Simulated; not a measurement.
**CaO (Fm-3m): Se_O, q = +1**

One charge state (+1) of a substitutional impurity in CaO (Fm-3m), run in a cell of 54 host atoms with 1 O taken out and 1 Se put in.

Method: plane-wave PAW DFT, r2SCAN; relaxation and single points of a defect supercell at fixed charge in a uniform background.

### 1. The starting structure

The cell holds 54 atoms: 27 Ca, 26 O and 1 Se. Cell: a = 10.173 Å, b = 10.173 Å, c = 10.173 Å, α = 60.0°, β = 60.0°, γ = 60.0°. It derives from CaO (space group Fm-3m). Nearest the centre at fractional (0.500, 0.500, 0.500): Se28 at 0.00 Å, Ca51 at 2.40 Å, Ca47 at 2.40 Å, Ca35 at 2.40 Å, Ca45 at 2.40 Å, Ca29 at 2.40 Å, Ca33 at 2.40 Å, O22 at 3.39 Å. The cell carries charge +1.

Structure file:

```xyz
54
Lattice="0.0000 7.1931 7.1931 7.1931 0.0000 7.1931 7.1931 7.1931 0.0000" Properties=species:S:1:pos:R:3 pbc="T T T"
Ca    0.0000    0.0000    0.0000
O     2.3977    2.3977    2.3977
Ca    2.3977    2.3977    0.0000
O     4.7954    4.7954    2.3977
Ca    4.7954    4.7954    0.0000
O     7.1931    7.1931    2.3977
Ca    2.3977    0.0000    2.3977
O     4.7954    2.3977    4.7954
Ca    4.7954    2.3977    2.3977
O     7.1931    4.7954    4.7954
Ca    7.1931    4.7954    2.3977
O     9.5908    7.1931    4.7954
Ca    4.7954    0.0000    4.7954
O     7.1931    2.3977    7.1931
Ca    7.1931    2.3977    4.7954
O     9.5908    4.7954    7.1931
Ca    9.5908    4.7954    4.7954
O    11.9885    7.1931    7.1931
Ca    0.0000    2.3977    2.3977
O     2.3977    4.7954    4.7954
Ca    2.3977    4.7954    2.3977
O     4.7954    7.1931    4.7954
Ca    4.7954    7.1931    2.3977
O     7.1931    9.5908    4.7954
Ca    2.3977    2.3977    4.7954
O     4.7954    4.7954    7.1931
Ca    4.7954    4.7954    4.7954
Se    7.1931    7.1931    7.1931
Ca    7.1931    7.1931    4.7954
O     9.5908    9.5908    7.1931
Ca    4.7954    2.3977    7.1931
O     7.1931    4.7954    9.5908
Ca    7.1931    4.7954    7.1931
O     9.5908    7.1931    9.5908
Ca    9.5908    7.1931    7.1931
O    11.9885    9.5908    9.5908
Ca    0.0000    4.7954    4.7954
O     2.3977    7.1931    7.1931
Ca    2.3977    7.1931    4.7954
O     4.7954    9.5908    7.1931
Ca    4.7954    9.5908    4.7954
O     7.1931   11.9885    7.1931
Ca    2.3977    4.7954    7.1931
O     4.7954    7.1931    9.5908
Ca    4.7954    7.1931    7.1931
O     7.1931    9.5908    9.5908
Ca    7.1931    9.5908    7.1931
O     9.5908   11.9885    9.5908
Ca    4.7954    4.7954    9.5908
O     7.1931    7.1931   11.9885
Ca    7.1931    7.1931    9.5908
O     9.5908    9.5908   11.9885
Ca    9.5908    9.5908    9.5908
O    11.9885   11.9885   11.9885
```

The host's dielectric constants go in as inputs: 3.85 for the electrons alone, 16.67 with the ions, computed on the host (DFPT, PBEsol, on the r2SCAN cell), and a cell off the functional's own equilibrium shifts the ionic part.

The cell's shortest repeat is 10.2 Å.

The total moment is held at 1 μB.

### 2. Relaxation, r2SCAN

Each atom starts 0.05 Å or so off its site in a random direction: a symmetric start keeps its symmetry, and would miss off-centre moves and Jahn–Teller distortions. Forces are taken at one point at (¼, ¼, ¼). The cell holds 1 electron fewer than the neutral one, with a uniform background that keeps it neutral on the whole. The electron count is odd, so at least one spin is unpaired; this run locks the moment at 1 μB.

qp1_M1.relax/input.yaml reads:

```yaml
crystal:
  lattice:
    - [0.0, 2.39769239, 2.39769239]
    - [2.39769239, 0.0, 2.39769239]
    - [2.39769239, 2.39769239, 0.0]
  atoms:
    - { symbol: Ca, position: [0.0, 0.0, 0.0] }
    - { symbol: O, position: [0.5, 0.5, 0.5] }
  supercell: [3, 3, 3]
  defects: [{ substitution: { at: 27, symbol: Se } }]
total_charge: 1
basis:
  ecutwfc: 500
  xc_grid: 2
hamiltonian:
  xc: r2scan
  pseudopotentials: { kind: paw, paw: { folder: soft_1 } }
kpoints:
  mp_grid: { grid: [1, 1, 1], shift: [0.25, 0.25, 0.25] }
magnetization:
  spin_polarized: true
  initial_magnetization: 1
  spin_locking: { lock_magnetization: hard }
scf:
  occupations: { method: fixed }
  max_iter: 80
output:
  forces: true
  charged_corrections: { epsilon: 3.85, static_epsilon: 16.67 }
relax:
  f_tol: 0.02
  max_steps: 80
  random_displacement: { amplitude: 0.05, seed: 1524 }
checkpoint:
  write: "../qp1_M1.relax.run"
  compress: false
  write_wavefunctions: true
  write_every: 100000
```

Launch:

```bash
dft run input.yaml --threads 4 --pin off --max-ram 15073MiB --backend cpu --events-out ev --progress --plain --runs-dir out
```

Numbers of over 12 decimals in the logs are rounded to 6 here.

The program printed:

```text
[... repeated set-up lines and file paths are left out, and long positions are rounded to six places ...]
Warning: This run holds its total moment fixed (magnetization.spin_locking.lock_magnetization: hard) and mixes its density by anderson or broyden (scf.mixing.algorithm, typed or taken by auto). [...]
Engine: dft, aarch64-unknown-linux-gnu
Pseudopotentials: kind: paw
Pseudopotential: Ca, paw, valence charge 10, recommended cutoff 500 eV (meta_gga), soft_1/Ca.paw
Pseudopotential: O, paw, valence charge 6, recommended cutoff 500 eV (meta_gga), soft_1/O.paw
Pseudopotential: Se, paw, valence charge 16, recommended cutoff 500 eV (meta_gga), soft_1/Se.paw
Functional definition: r2SCAN
  parameter k0 = 0.174
  parameter k1 = 0.065
  parameter a1 = 4.9479
  exchange = r2scan_x(k0 = k0, k1 = k1, a1 = a1)
  correlation = r2scan_c
Crystal: 54 atoms, lattice volume = 744.345 Å³
Basis set: ecut = 500 eV, 18883 PW (Γ), exchange–correlation on 150×150×150 points (8 copies of the dense FFT grid, shifted against one another)
Bands: 275, of which v1, the nominal top of the filled ones, is band 221 counted from 1 (220 counted from 0)
Symmetry: 1 space group operations
k-points: 1
Non-local potential: Ca, projectors of the file, l = 0: 3, l = 1: 2, l = 2: 2
Non-local potential: O, projectors of the file, l = 0: 2, l = 1: 2, l = 2: 1
Non-local potential: Se, projectors of the file, l = 0: 2, l = 1: 2, l = 2: 3, l = 3: 1
PAW form: soft (Blöchl's): semilocal exchange-correlation on the pseudo side does not see the compensation charge
PAW frozen core: Ca, regenerated for the run's functional (the file was generated under x = pbe(κ = 0.804, μ = 0.219515), c = pbe(β = 0.066725))
PAW frozen core: O, regenerated for the run's functional (the file was generated under x = pbe(κ = 0.804, μ = 0.219515), c = pbe(β = 0.066725))
PAW frozen core: Se, regenerated for the run's functional (the file was generated under x = pbe(κ = 0.804, μ = 0.219515), c = pbe(β = 0.066725))
PAW one-centre angular grid: Ca, 302 points (default); XC on 160 Gauss nodes
PAW one-centre angular grid: O, 302 points (default); XC on 160 Gauss nodes
PAW one-centre angular grid: Se, 590 points (default); XC on 160 Gauss nodes
Initial density: superposition of atomic densities (chi_scale 0.1, normalization cell, long waves kept (reshape's long-wave potential 0.29 eV rms))
Starting moments: Σ|m| = 1 μB on 54 of 54 sites
Initial wavefunctions: pseudopotential atomic-orbital guess
Functional: x = r2scan, c = r2scan; τ floored in thin density (d = 2e-4 eV/Å³)
SCF iter   1: F=—  HF=-69560.067362 eV  |F-HF|=—  |Δ(HF+E_count)|=         —  Δρ=4.74e-2 (↑4.47e-2 ↓4.74e-2)  dr2=6.47e1  dr2_τ=3.57e-1  dr2_m=5.58e-2  M=1.000 μB ∫|m|=1.052 μB  β_m=1.20  ethr=3.10e-3  ⟨swp⟩=7.0  Hψ=2590  notcnv=0  defer=102
preconditioner: auto → Resta (q_TF=auto, 2.500 Å⁻¹)  ε∞=3.1  [insulator: Δε(μ)=0.023 eV  Ē_g=18.115 eV  n_scr=180 (ndim 8)  ℏωp=26.4 eV  f_vac=0.000  ε∞_Penn≈3.1]
spin=Collinear: Resta preconditioning applied to the charge; magnetization (m = ρ↑ − ρ↓) channel mixes plain (no charge-response kernel on spin).
SCF iter   2: F=—  HF=-69551.892153 eV  |F-HF|=—  |Δ(HF+E_count)|=    8.18e0  Δρ=1.95e-2 (↑1.95e-2 ↓1.95e-2)  dr2=1.38e1  dr2_τ=2.33e-1  dr2_m=3.46e-3  M=1.000 μB ∫|m|=1.187 μB  β_m=1.20  ethr=3.10e-3  ⟨swp⟩=4.0  Hψ=1223  notcnv=0  defer=101  κ⁻¹=1.0e0(r=1)
SCF iter   3: F=—  HF=-69550.934289 eV  |F-HF|=—  |Δ(HF+E_count)|=   9.58e-1  Δρ=1.23e-2 (↑1.22e-2 ↓1.23e-2)  dr2=5.46e0  dr2_τ=5.09e-2  dr2_m=2.56e-3  M=1.000 μB ∫|m|=1.224 μB  β_m=1.20  ethr=3.10e-3  ⟨swp⟩=4.0  Hψ=986  notcnv=0  defer=102  κ⁻¹=3.9e-2(r=2)
SCF iter   4: F=—  HF=-69551.885637 eV  |F-HF|=—  |Δ(HF+E_count)|=   9.51e-1  Δρ=5.08e-3 (↑4.98e-3 ↓5.08e-3)  dr2=6.54e-1  dr2_τ=1.10e-2  dr2_m=3.73e-3  M=1.000 μB ∫|m|=1.262 μB  β_m=1.20  ethr=1.24e-3  ⟨swp⟩=4.0  Hψ=954  notcnv=0  defer=102  κ⁻¹=8.4e-3(r=3)
SCF iter   5: F=—  HF=-69552.053515 eV  |F-HF|=—  |Δ(HF+E_count)|=   1.68e-1  Δρ=3.12e-3 (↑3.12e-3 ↓3.10e-3)  dr2=1.76e-1  dr2_τ=4.27e-3  dr2_m=3.55e-4  M=1.000 μB ∫|m|=1.260 μB  β_m=1.20  ethr=1.48e-4  ⟨swp⟩=3.5  Hψ=1029  notcnv=0  defer=104  κ⁻¹=1.7e-3(r=4)
SCF iter   6: F=—  HF=-69552.099251 eV  |F-HF|=—  |Δ(HF+E_count)|=   4.57e-2  Δρ=1.39e-3 (↑1.33e-3 ↓1.39e-3)  dr2=3.29e-2  dr2_τ=7.92e-4  dr2_m=1.90e-4  M=1.000 μB ∫|m|=1.257 μB  β_m=1.20  ethr=4.00e-5  ⟨swp⟩=4.5  Hψ=841  notcnv=0  defer=105  κ⁻¹=4.3e-4(r=5)
SCF iter   7: F=—  HF=-69552.109580 eV  |F-HF|=—  |Δ(HF+E_count)|=   1.03e-2  Δρ=5.34e-4 (↑4.25e-4 ↓5.34e-4)  dr2=3.64e-3  dr2_τ=1.62e-4  dr2_m=2.97e-4  M=1.000 μB ∫|m|=1.255 μB  β_m=1.20  ethr=7.46e-6  ⟨swp⟩=4.0  Hψ=627  notcnv=0  defer=105  κ⁻¹=1.8e-4(r=6)
SCF iter   8: F=—  HF=-69552.112736 eV  |F-HF|=—  |Δ(HF+E_count)|=   3.16e-3  Δρ=2.54e-4 (↑2.48e-4 ↓2.54e-4)  dr2=9.65e-4  dr2_τ=3.92e-5  dr2_m=2.91e-6  M=1.000 μB ∫|m|=1.255 μB  β_m=1.20  ethr=8.26e-7  ⟨swp⟩=2.5  Hψ=850  notcnv=0  defer=105  κ⁻¹=1.6e-5(r=7)
SCF iter   9: F=—  HF=-69552.113464 eV  |F-HF|=—  |Δ(HF+E_count)|=   7.28e-4  Δρ=1.53e-4 (↑1.38e-4 ↓1.53e-4)  dr2=2.58e-4  dr2_τ=1.35e-5  dr2_m=7.95e-6  M=1.000 μB ∫|m|=1.255 μB  β_m=1.20  ethr=2.19e-7  ⟨swp⟩=2.0  Hψ=895  notcnv=0  defer=105  κ⁻¹=3.8e-6(r=8)
SCF iter  10: F=—  HF=-69552.113713 eV  |F-HF|=—  |Δ(HF+E_count)|=   2.49e-4  Δρ=7.77e-5 (↑6.96e-5 ↓7.77e-5)  dr2=5.86e-5  dr2_τ=2.98e-6  dr2_m=1.09e-6  M=1.000 μB ∫|m|=1.255 μB  β_m=1.20  ethr=5.85e-8  ⟨swp⟩=2.0  Hψ=885  notcnv=0  defer=105  κ⁻¹=7.0e-6(r=8)
SCF iter  11: F=—  HF=-69552.113767 eV  |F-HF|=—  |Δ(HF+E_count)|=   5.41e-5  Δρ=3.83e-5 (↑3.24e-5 ↓3.83e-5)  dr2=1.58e-5  dr2_τ=4.61e-7  dr2_m=3.06e-7  M=1.000 μB ∫|m|=1.255 μB  β_m=1.20  ethr=1.33e-8  ⟨swp⟩=2.0  Hψ=895  notcnv=0  defer=105  κ⁻¹=2.5e-6(r=8)
SCF iter  12: F=—  HF=-69552.113775 eV  |F-HF|=—  |Δ(HF+E_count)|=   7.86e-6  Δρ=1.82e-5 (↑1.25e-5 ↓1.82e-5)  dr2=3.82e-6  dr2_τ=3.53e-8  dr2_m=1.22e-7  M=1.000 μB ∫|m|=1.255 μB  β_m=1.20  ethr=2.27e-9  ⟨swp⟩=3.0  Hψ=1440  notcnv=0  κ⁻¹=6.0e-6(r=8)
SCF iter  13: F=—  HF=-69552.113776 eV  |F-HF|=—  |Δ(HF+E_count)|=   7.67e-7  Δρ=1.27e-5 (↑8.49e-6 ↓1.27e-5)  dr2=1.54e-6  dr2_τ=1.54e-8  dr2_m=5.37e-8  M=1.000 μB ∫|m|=1.255 μB  β_m=1.20  ethr=8.66e-10  ⟨swp⟩=3.0  Hψ=1299  notcnv=0  κ⁻¹=7.0e-6(r=8)
SCF iter  14: F=-69552.113777 eV  HF=-69552.113776 eV  |F-HF|=2.84e-7  |Δ(HF+E_count)|=   3.34e-7  Δρ=1.02e-5 (↑7.09e-6 ↓1.02e-5)  dr2=9.90e-7  dr2_τ=1.09e-8  dr2_m=2.21e-8  M=1.000 μB ∫|m|=1.255 μB  ethr=3.49e-10  ⟨swp⟩=2.5  Hψ=1076  notcnv=0
SCF 1 converged in 14 iterations: F = -69552.113777 eV  dr2 = 9.90e-7
[...]
SCF iter  10: F=—  HF=-69555.497384 eV  |F-HF|=—  |Δ(HF+E_count)|=   1.52e-7  Δρ=1.19e-5 (↑6.52e-6 ↓1.19e-5)  dr2=1.86e-6  dr2_τ=2.52e-8  dr2_m=1.74e-7  M=1.000 μB ∫|m|=1.200 μB  β_m=1.20  ethr=1.14e-9  ⟨swp⟩=2.5  Hψ=977  notcnv=0  defer=96  κ⁻¹=4.6e-5(r=8)
SCF iter  11: F=—  HF=-69555.497384 eV  |F-HF|=—  |Δ(HF+E_count)|=   2.13e-7  Δρ=1.13e-5 (↑3.98e-6 ↓1.13e-5)  dr2=1.39e-6  dr2_τ=1.65e-8  dr2_m=2.03e-7  M=1.000 μB ∫|m|=1.200 μB  β_m=1.20  ethr=4.21e-10  ⟨swp⟩=2.0  Hψ=781  notcnv=0  defer=96  κ⁻¹=1.5e-4(r=8)
SCF iter  12: F=—  HF=-69555.497384 eV  |F-HF|=—  |Δ(HF+E_count)|=   1.48e-7  Δρ=3.47e-6 (↑2.68e-6 ↓3.47e-6)  dr2=1.94e-7  dr2_τ=2.65e-9  dr2_m=2.77e-8  M=1.000 μB ∫|m|=1.200 μB  β_m=1.20  ethr=3.15e-10  ⟨swp⟩=2.5  Hψ=973  notcnv=0  defer=96  κ⁻¹=2.0e-4(r=8)
SCF iter  13: F=—  HF=-69555.497385 eV  |F-HF|=—  |Δ(HF+E_count)|=   9.24e-8  Δρ=2.68e-6 (↑1.06e-6 ↓2.68e-6)  dr2=5.62e-8  dr2_τ=8.48e-10  dr2_m=1.40e-8  M=1.000 μB ∫|m|=1.200 μB  β_m=1.20  ethr=2.27e-11  ⟨swp⟩=4.0  Hψ=1600  notcnv=0  κ⁻¹=3.1e-4(r=8)
SCF iter  14: F=—  HF=-69555.497385 eV  |F-HF|=—  |Δ(HF+E_count)|=   2.93e-8  Δρ=2.11e-6 (↑8.29e-7 ↓2.11e-6)  dr2=4.55e-8  dr2_τ=5.49e-10  dr2_m=5.99e-9  M=1.000 μB ∫|m|=1.200 μB  β_m=1.20  ethr=1.27e-11  ⟨swp⟩=3.5  Hψ=1520  notcnv=0  κ⁻¹=2.2e-4(r=8)
SCF iter  15: F=—  HF=-69555.497385 eV  |F-HF|=—  |Δ(HF+E_count)|=   1.14e-8  Δρ=1.54e-6 (↑6.85e-7 ↓1.54e-6)  dr2=2.43e-8  dr2_τ=4.64e-10  dr2_m=3.00e-9  M=1.000 μB ∫|m|=1.200 μB  β_m=1.20  ethr=1.03e-11  ⟨swp⟩=3.5  Hψ=1520  notcnv=0  κ⁻¹=8.5e-5(r=8)
SCF iter  16: F=-69555.497385 eV  HF=-69555.497385 eV  |F-HF|=5.09e-10  |Δ(HF+E_count)|=   3.64e-9  Δρ=5.90e-7 (↑4.79e-7 ↓5.90e-7)  dr2=3.62e-9  dr2_τ=1.43e-10  dr2_m=3.11e-10  M=1.000 μB ∫|m|=1.200 μB  ethr=5.51e-12  ⟨swp⟩=3.5  Hψ=1520  notcnv=0
SCF 6 converged in 16 iterations: F = -69555.497385 eV  dr2 = 3.62e-9
relax step   6: F+E_penalty+E_count = -69555.49738455 eV  Δ(F+E_penalty+E_count) = -2.299e-3 eV  max|allowed force component| = 1.652e-2 eV/Å  Δτ_max = 0.0055 Å  (16 SCF iters, accepted)
NSCF: frozen V_eff on 1 k-points
the band table was solved once a step of the walk had ended and its energy, with any forces and stress, was formed, with the checks that follow a solve (2506 applications of the Hamiltonian). They found nothing against the state; [...]
iter 1 solved again at ethr=1.00e-12 eV; its pass at ethr=3.10e-3 eV (dr2=3.67e-9 eV) is discarded
SCF iter   1: F=—  HF=-69555.497385 eV  |F-HF|=—  |Δ(HF+E_count)|=         —  Δρ=5.89e-7 (↑4.79e-7 ↓5.89e-7)  dr2=3.62e-9  dr2_τ=1.43e-10  dr2_m=3.10e-10  M=1.000 μB ∫|m|=1.200 μB  β_m=1.20  ethr=1.00e-12  ⟨swp⟩=2.0  Hψ=1963  notcnv=0
SCF iter   2: F=-69555.497385 eV  HF=-69555.497385 eV  |F-HF|=8.44e-10  |Δ(HF+E_count)|=   1.11e-9  Δρ=6.16e-7 (↑3.50e-7 ↓6.16e-7)  dr2=4.55e-9  dr2_τ=8.22e-11  dr2_m=3.31e-10  M=1.000 μB ∫|m|=1.200 μB  ethr=1.00e-12  ⟨swp⟩=3.0  Hψ=1080  notcnv=0
SCF 7 converged in 2 iterations: F = -69555.497385 eV  dr2 = 4.55e-9
NSCF: frozen V_eff on 1 k-points
the band table was solved once a step of the walk had ended and its energy, with any forces and stress, was formed, with the checks that follow a solve (1746 applications of the Hamiltonian). They found nothing against the state; [...]
SCF converged after 2 iterations
Stability not checked: this state was not tested for a lower state beside it, because the mixer in use, unlike msr1, does not test its closes by its own steps (another_mixer; see scf.mixing.algorithm and scf.lower_state_search)
Magnetization: 1.0000 μB (221.0000 up, 220.0000 down)
Absolute magnetization: 1.1988 μB (∫|ρ↑−ρ↓|, with the PAW one-centre terms)
Spin contamination: 0.0028 ħ² per cell (⟨S²⟩ above its minimum at these occupations)
Per-site moments (μB) at R_I (Å): [(0.000609184, 0.966161), (0.00419345, 0.983624), (-0.000493536, 0.980334), [... 51 left out ...]
Free energy (F): -69555.497385 eV
Harris-Foulkes:  -69555.497385 eV  (|F-HF|=8.44e-10)
Internal energy: -69555.497385 eV  (E = F + TS)
E sigma→0 (E₀):  -69555.497385 eV
Fermi energy:    7.821430 (↑ 7.744972, ↓ 7.821430) eV
--- Per-component energies (eV) ---
  E_band       = -3308.968849
  E_kinetic    = 11472.374748
  E_local      = -26072.297554  (includes V_loc(G=0)·N_el)
  E_nonlocal   = 3408.756998
  E_hartree    = 9172.314888
  E_xc         = -5412.211764
  E_vxc        = -7686.587971  (∫ρ·V_xc dr)
  E_paw        = -29942.956849  (= ΣΔE_a)
  E_vpaw       = -3245.618762  (= ΣTr[D̂ρ^β])
  E_aug_tail   = 0.006989  (compensation charges beyond the density's cutoff)
  E_vtau       = 469.767091  (kinetic-family band-sum trace: ∫τ·v_τ [+ j·A + Jᵃ·Aᵃ] dr)
  E_ewald      = -32172.931641
  E_core_change = -8.553199  (= ΣΔE_core)
  E_smearing   = -0.000000  (= −TS)
  E_closure    = 0.000000  (closes the sum)
  E_deformation_potential = 19.619210  (in the stress; not in F)
  Σ components = -69555.497385   (vs F -69555.497385, Δ=0.00e0)
--- Forces (eV/Å), atoms counted from 1 ---
  atom   1  Ca    -0.00108357    -0.00355717     0.00417937
  atom   2  O     -0.00445339     0.00018084     0.00213482
  [... 9 atoms left out ...]
  atom  12  O     -0.00507777    -0.00803731     0.00172846
  [... 15 atoms left out ...]
  atom  28  Se    -0.00819420     0.01060872     0.01643879
  atom  29  Ca     0.01252334     0.01122145    -0.00513051
  atom  30  O     -0.00363526    -0.00533271    -0.01233278
  [... 1 atom left out ...]
  atom  32  O     -0.00376484    -0.00830849     0.00640452
  atom  33  Ca     0.00063668    -0.01333126     0.00201090
  [... 1 atom left out ...]
  atom  35  Ca     0.01183306     0.00363733     0.00405951
  [... 9 atoms left out ...]
  atom  45  Ca    -0.00236404     0.00137986    -0.00651320
  [... 1 atom left out ...]
  atom  47  Ca    -0.00298412     0.00488321     0.00875875
  [... 3 atoms left out ...]
  atom  51  Ca    -0.00846712     0.00111601     0.00029271
  [... 3 atoms left out ...]
  max |Σ_I F_I| component: 6.11e-2 eV/Å
--- Charged-cell corrections in eV (Makov–Payne, q = +1.000 e, ε = 16.670) ---
  F (periodic)     = -69555.497385  (uncorrected; the corrections below are reported, never added to it)
  E_corr1          = +0.137647  (monopole, q²α_M/2εL)
  F Makov-Payne    = -69555.359737  (F + E_corr1; no measured alignment; for a localised charge, not one spread in a band: unchecked)
  no potential alignment in this run, which stands beside a crystal: run the host's input off dft write-host-input, and read the two finished runs by dft place-levels (neither reads a slab, a wire or a sheet, whose cell leaves a vacuum)
--- Band table (eV) ---
  k-point 0 ↑: bands = ["-38.5902", "-38.5469", "-38.5318", "-38.3787", [... 267 left out ...] "16.0491", "16.0992", "16.1006", "16.1584"]
  k-point 0 ↓: bands = ["-38.4983", "-38.4747", "-38.4605", "-38.3676", [... 267 left out ...] "16.0600", "16.1052", "16.1147", "16.1904"]
--- Relaxed structure (6 steps of the walk, 6 accepted, 0 SCFs on fresh bases) ---
  F+E_penalty+E_count = -69555.49738455 eV   max|allowed force component| = 1.652e-2 eV/Å
  atoms:
    - { symbol: Ca, position: [0.000365, 0.000391, -0.000806] }
    - { symbol: O, position: [0.167688, 0.165918, 0.165214] }
    [... 9 atoms left out ...]
    - { symbol: O, position: [0.163537, 0.500442, 0.835818] }
    [... 15 atoms left out ...]
    - { symbol: Se, position: [0.500166, 0.500414, 0.499285] }
    - { symbol: Ca, position: [0.315399, 0.320176, 0.679532] }
    - { symbol: O, position: [0.500910, 0.500529, 0.835428] }
    [... 1 atom left out ...]
    - { symbol: O, position: [0.500464, 0.833486, 0.165983] }
    - { symbol: Ca, position: [0.316401, 0.680231, 0.317887] }
    [... 1 atom left out ...]
    - { symbol: Ca, position: [0.317989, 0.681879, 0.682639] }
    [... 9 atoms left out ...]
    - { symbol: Ca, position: [0.682781, 0.319196, 0.315487] }
    [... 1 atom left out ...]
    - { symbol: Ca, position: [0.684320, 0.320580, 0.680447] }
    [... 3 atoms left out ...]
    - { symbol: Ca, position: [0.685274, 0.680648, 0.318590] }
    [... 3 atoms left out ...]
```

The job ended after 6.3 min (4 threads of Arm Neoverse V1, shared host; peak memory 3.2 GiB; 25 min of CPU time).

Relaxation path:

```
step  energy less that of the first step (eV)  largest force component (eV/Å)
   1                                   0.0000                          5.4906
   2                                  -2.9788                          1.1173
   3                                  -3.3356                          0.2046
   4                                  -3.3729                          0.1285
   5                                  -3.3813                          0.0366
   6                                  -3.3836                          0.0165
```

The atoms that moved most (Å, from the sites as typed, ahead of the random displacement, the mean shift of all atoms taken out):

```
atom      dx      dy      dz  length
Ca29   0.001  -0.033  -0.230   0.232
Ca33  -0.010  -0.230  -0.030   0.232
Ca47   0.011   0.229   0.029   0.232
Ca51  -0.002   0.031   0.228   0.230
Ca35   0.228   0.008  -0.007   0.228
Ca45  -0.227  -0.009   0.008   0.227
 O18   0.056  -0.002   0.001   0.056
 O38  -0.055   0.002  -0.002   0.055
```

The largest force component ends at 0.0165 eV/Å, within the tolerance of 0.02 eV/Å. The energy fell by 3.38 eV, counted from the randomly displaced start.

Neighbours of Se28 at the end:

```
atom  distance (Å)
Ca35         2.624
Ca45         2.626
Ca29         2.626
Ca33         2.627
Ca47         2.628
Ca51         2.628
 O32         3.389
 O24         3.390
 O16         3.413
 O22         3.415
 O40         3.416
 O34         3.417
 O26         3.423
 O30         3.424
 O12         3.424
 O44         3.428
```

[end of part 1 of 2]

[Logs are printed without paths, hosts, clocks, repeated set-up lines and the standing remarks that a program may print on its own settings, such as how far it seeks lower states.]

[Hosts, paths, dates, database ids (printed as entryN), source tags and the programs' standing remarks are cut or masked in the printed files.]

[A defect's name tells the site on which it was built; relaxed atoms can leave that site.]

[For some hosts the program warned that the k-mesh of the response run may be too coarse for force constants and the static dielectric constant; such warnings are not shown here.]
